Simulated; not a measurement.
# The substitutional impurity Sb_C in C (Fd-3m) at charge 0, part 2 of 2

How does the lattice of C (Fd-3m) respond to Sb_C at charge 0, and which states lie at the filling edge? The model is a cell of 128 host atoms with 1 C taken out and 1 Sb put in.

Plane-wave PAW DFT, PBEsol; relaxation and single points of a defect supercell.

So far: The starting structure; Relaxing the atoms, PBEsol.

## 3. Single point

Level of this step: plane-wave PAW DFT, PBEsol; single point of a neutral defect supercell on the structure relaxed with PBEsol; PAW set soft_1.

Defect states can disperse in a cell of this size, so the energy is taken again at a 2×2×2 shifted mesh, on the relaxed structure. This run also reports how far each state near the gap is spread, and the spin density at the nuclei.

The sampling is now a 2×2×2 shifted mesh.

Contents of q0_M1.point/input.yaml:

```yaml
crystal:
  checkpoint: "../q0_M1.relax.run"
  host: checkpoint
basis:
  ecutwfc: 420
  xc_grid: 2
hamiltonian:
  xc: pbesol
  pseudopotentials: { kind: paw, paw: { folder: soft_1 }, xc_functional: pbe }
kpoints:
  mp_grid: { grid: [2, 2, 2], shift: [0.5, 0.5, 0.5] }
magnetization:
  spin_polarized: true
  initial_magnetization: 1
  spin_locking: { lock_magnetization: hard }
scf:
  occupations: { method: fermi_dirac, width: 0.01 }
  max_iter: 60
output:
  forces: true
  eigenvalues: true
  charged_corrections:
    epsilon: 5.87
    static_epsilon: 5.87
    defect_position: [0.5, 0.5, 0.5]
  eigenstates: { localisation: true }
  populations: true
  efg: {}
checkpoint:
  read: "../q0_M1.relax.run"
  write: "../q0_M1.point.run"
  compress: false
  write_wavefunctions: false
  write_every: 100000
```

The run is started by

```
$ dft run input.yaml --threads 4 --pin off --max-ram 7536MiB --backend cpu --events-out ev --progress --plain --runs-dir out
```

Numbers of over 12 decimals in the logs are rounded to 6 here.

The log of the run:

```text
[...]
Warning: the atoms were moved onto the symmetric positions of the space group found under crystal.symmetry.tolerance 1.0e-5 (fractional; [...]
Warning: at least one further symmetry operation maps every atom of the structure, as the run holds it, onto an atom to within 2.87e-5 (fractional), and is not used: no operation is sought that the atoms, as the run holds them, miss by more than 2.00e-5, [...]
Warning: checkpoint.read: the run can stay near the saved state's solution: 101 site(s) moved relative to the saved geometry (max |Δs| = 5.205e-6 fractional); [...]
crystal.checkpoint: the structure is that of <dir>, a `relax` run, at its step 8: its result, under pbesol at a charge of 0 e; 128 atoms read, 0 with a starting moment; crystal.structure_sha256 for this input is
Sb: output.efg is read without spin–orbit coupling, which moves field gradients at and beside such atoms by some per cent and up to a factor of two; PAW files take it under magnetization.noncollinear and magnetization.spin_orbit
[...]
Crystal: 128 atoms, lattice volume = 718.100 Å³
Basis set: ecut = 420 eV, 14163 PW (Γ), exchange–correlation on 144×144×144 points (8 copies of the dense FFT grid, shifted against one another)
Bands: 390, of which v1, the nominal top of the filled ones, is band 262 counted from 1 (261 counted from 0)
Symmetry: 2 space group operations
[...]
k-points: 3 of 8 (time reversal used)
[...]
Starting moments: Σ|m| = 1 μB on 128 of 128 sites; this step starts from the density that it was given
[...]
iter 1 solved again at ethr=1.38e-5 eV; its pass at ethr=3.10e-3 eV (dr2=7.22e-2 eV) is discarded
[...]
SCF iter   8: F=-37718.401418 eV  HF=-37718.401418 eV  |F-HF|=5.89e-10  |Δ(HF+E_count)|=   2.53e-9  Δρ=1.92e-7 (↑1.92e-7 ↓1.87e-7)  dr2=9.77e-10  dr2_m=3.15e-11  M=1.000 μB ∫|m|=1.006 μB  ethr=1.17e-12  ⟨swp⟩=2.5  Hψ=3936  notcnv=0
SCF 1 converged in 8 iterations: F = -37718.401418 eV  dr2 = 9.77e-10
[...]
SCF converged after 8 iterations
Stability checked in part: among states of this total moment the steps that led to this state did not find it unstable. No probe was made; neither looks for a lower state of another moment (fixed_total_moment; see scf.lower_state_search)
Magnetization: 1.0000 μB (262.0000 up, 261.0000 down)
Absolute magnetization: 1.0061 μB (∫|ρ↑−ρ↓|, with the PAW one-centre terms)
[...]
Per-site moments (μB) at R_I (Å): [(0.000536003, 0.633885), (0.00129769, 0.634223), (0.00136074, 0.633556), [... 125 left out ...]
Free energy (F): -37718.401418 eV
[...]
Internal energy: -37718.401409 eV  (E = F + TS)
E sigma→0 (E₀):  -37718.401414 eV
Entropy (-TS):   -0.000009 eV (-0.000 meV/atom)
Fermi energy:    18.062478 (↑ 18.138306, ↓ 15.958340) eV
[...]
--- Forces (eV/Å), atoms counted from 1 ---
  atom   1  C      0.05997415     0.05997415     0.05981450
  atom   2  C     -0.05211947    -0.05211947    -0.05330242
  [... 50 atoms left out ...]
  atom  53  C      0.23923797    -0.17407114    -0.17274597
  atom  54  C     -0.40515020     0.11149869     0.11119346
  [... 23 atoms left out ...]
  atom  78  C      0.11149869    -0.40515020     0.11119346
  [... 4 atoms left out ...]
  atom  83  C     -0.17267495    -0.17267495     0.23837617
  atom  84  C      0.10983178     0.10983178    -0.40174041
  atom  85  Sb     0.36002608     0.36002608     0.36077929
  atom  86  C     -0.09666693    -0.09666693    -0.09665308
  atom  87  C      0.03203875     0.03203875    -0.00029969
  [... 5 atoms left out ...]
  atom  93  C      0.03276493    -0.00076938     0.03235198
  [... 23 atoms left out ...]
  atom 117  C     -0.00076938     0.03276493     0.03235198
  [... 11 atoms left out ...]
  max |Σ_I F_I| component: 7.85e-6 eV/Å
--- PAW observables at the nuclei: V_zz in 10²¹ V/m², potentials from the cell's mean, atoms counted from 1 ---
  [... 104 lines on atoms farther from the defect left out ...]
  atom  53  C  V_zz =    -0.755737   η = 0.4597   by run symmetry: allowed
            electrostatic potential = -419.562577 V   contact ρ = 860.107560 e/Å³   contact ρ_s (e/Å³): all electrons +0.200567, valence +0.199767
  atom  54  C  V_zz =    -1.516378   η = 0.1242   by run symmetry: allowed
[...]
atom  78  C  V_zz =    -1.516378   η = 0.1242   by run symmetry: allowed
[...]
atom  83  C  V_zz =    -0.755445   η = 0.4591   by run symmetry: allowed
[...]
atom  84  C  V_zz =    -1.516404   η = 0.1238   by run symmetry: allowed
[...]
atom  85  Sb V_zz =    +2.744044   η = 0.0024   by run symmetry: allowed
[...]
atom  86  C  V_zz =    -1.593703   η = 0.0001   by run symmetry: allowed
[...]
atom  87  C  V_zz =    -0.676455   η = 0.1928   by run symmetry: allowed
[...]
atom  93  C  V_zz =    -0.676407   η = 0.1930   by run symmetry: allowed
[...]
atom 117  C  V_zz =    -0.676407   η = 0.1930   by run symmetry: allowed
[...]
--- Band table (eV; the first three rows and the last of 6) ---
[...]
[... further k-points left out ...]
--- Löwdin populations: 128 sites ---
  site symbol       q [e]    m [muB]
     0      C      3.9875     0.0018
     1      C      3.9891     0.0030
  [... 50 atoms left out ...]
    52      C      4.0053     0.0154
    53      C      4.2675     0.0253
  [... 23 atoms left out ...]
    77      C      4.2675     0.0253
  [... 4 atoms left out ...]
    82      C      4.0053     0.0154
    83      C      4.2675     0.0253
    84     Sb     13.2570     0.0978
    85      C      4.2746     0.0067
    86      C      3.9977     0.0058
  [... 5 atoms left out ...]
    92      C      3.9977     0.0058
  [... 23 atoms left out ...]
   116      C      3.9977     0.0058
  [... 11 atoms left out ...]
  spilling = 0.003428 (of n_electrons = 523.000000)
```

It took 5.5 min on 4 threads of AMD EPYC 7571, shared host; peak memory 5.4 GiB.

The column dr2 measures how far the density is from self-consistency, as an energy; F and HF (Harris–Foulkes) agree once it is small.

Under PBEsol at a 2×2×2 shifted mesh the largest force component on this structure is 0.41 eV/Å, so it isn't at rest in these settings.

States next to the filling edge at the first k-point, on the run's own zero (eigenstates.tsv). The participation number counts the atoms that a state is spread over, of 128; bands count from 0.

```
spin  band  energy (eV)  occupation  participation  largest share on  share
down   255       12.760        1.00           60.6               C86   0.08
down   256       12.992        1.00           50.8               C84   0.09
down   257       12.992        1.00           50.8               C54   0.07
down   258       13.376        1.00           72.7               C86   0.06
down   259       13.836        1.00           94.0               C54   0.03
down   260       13.836        1.00           94.0               C84   0.04
down   261       18.131        0.00           54.3              Sb85   0.08
down   262       18.333        0.00          102.0              Sb85   0.02
down   263       18.333        0.00          102.0              Sb85   0.02
down   264       18.433        0.00          117.1               C93   0.01
down   265       18.433        0.00          117.1               C87   0.02
  up   256       12.974        1.00           51.4               C84   0.09
  up   257       12.974        1.00           51.3               C54   0.07
  up   258       13.361        1.00           75.0               C86   0.06
  up   259       13.823        1.00           96.2               C54   0.03
  up   260       13.823        1.00           96.2               C84   0.04
  up   261       18.041        1.00           46.3              Sb85   0.09
  up   262       18.304        0.00           99.5              Sb85   0.03
  up   263       18.304        0.00           99.5              Sb85   0.03
  up   264       18.418        0.00          117.3               C93   0.01
  up   265       18.418        0.00          117.3               C87   0.02
  up   266       18.438        0.00          117.9              Sb85   0.02
```

Under PBEsol at the first k-point of a 2×2×2 shifted mesh, the highest filled state is spin up, spread over 46 of 128 atoms, and the lowest empty one, 0.09 eV above it, is spin down, spread over 54 of 128 atoms.

Löwdin populations of the atoms near the centre, and their excess over far atoms of the same element, which can also hold differences between inequivalent host sites (the log counts sites from 0):

| atom | distance from the centre (Å) | electrons | excess |
| --- | --- | --- | --- |
| Sb85 | 0.06 | 13.257 | - |
| C86 | 1.83 | 4.275 | 0.285 |
| C54 | 1.89 | 4.267 | 0.278 |
| C84 | 1.90 | 4.268 | 0.278 |
| C78 | 1.90 | 4.267 | 0.278 |
| C93 | 2.58 | 3.998 | 0.009 |
| C87 | 2.58 | 3.998 | 0.009 |
| C117 | 2.58 | 3.998 | 0.009 |

The atoms' spheres hold 0.35 of the 1 μB, none over 0.02 μB.

Isotropic hyperfine couplings from the contact spin densities (Fermi contact term with core polarisation, no dipolar part), the largest:

```csv
atom,isotope,distance from the centre (Å),contact spin density (e/Å³),A (MHz)
Sb85,121Sb,0.06,3.68,586.5
C127,13C,6.15,0.245,40.8
C54,13C,1.89,0.241,40.1
C78,13C,1.90,0.241,40.1
C84,13C,1.90,0.241,40.1
C53,13C,2.59,0.201,33.4
C77,13C,2.59,0.201,33.4
C83,13C,2.59,0.200,33.4
C48,13C,2.96,0.182,30.3
C60,13C,2.96,0.182,30.3
```

## 4. What came out

| Property | Result |
| --- | --- |
| charge | 0 |
| total moment | 1.00 μB, locked in the input |
| energy gained in the first finished relaxation of this state as set up | 24.22 eV, from the randomly displaced start |
| largest displacement from the ideal sites | 0.36 Å |
| neighbours of Sb85 | C 1.88, C 1.88, C 1.88, C 1.89, C 2.54, C 2.54, C 2.54 Å |
| move of Sb85 off its site | 0.06 Å |
| highest filled state at the first k-point | spin up, spread over 46 of 128 atoms |
| lowest empty state at the first k-point | 0.09 eV above it, spin down, spread over 54 of 128 atoms |

What this shows: At charge 0 the cell relaxes by 24.22 eV from its start (a figure that depends in part on that start) in its first finished relaxation; after the last one (PBEsol) atoms stand up to 0.36 Å from the ideal sites; at the first k-point the highest filled state is spread over 46 of 128 atoms and the lowest empty one lies 0.09 eV above it. place-levels (PBEsol) holds charge 0 at 1 μB, and puts (+1/0) at 3.82 eV and (0/−1) at 4.24 eV (with band filling) above the valence top, with a gap of 4.02 eV. The energy fell by 24.221 eV from the randomly displaced start; against the sites as typed, C54 ends farthest off, by 0.36 Å. Limits: PBEsol makes the gap too small and tends to spread out bound carriers; spin–orbit coupling, which can matter with heavy atoms, is left out; force components of up to 0.41 eV/Å remain in a run at the final settings.

[Logs are printed without paths, hosts, clocks, repeated set-up lines and the standing remarks that a program may print on its own settings, such as how far it seeks lower states.]

[Hosts, paths, dates, database ids (printed as entryN), source tags and the programs' standing remarks are cut or masked in the printed files.]

[A defect's name tells the site on which it was built; relaxed atoms can leave that site.]

[For some hosts the program warned that the k-mesh of the response run may be too coarse for force constants and the static dielectric constant; such warnings are not shown here.]
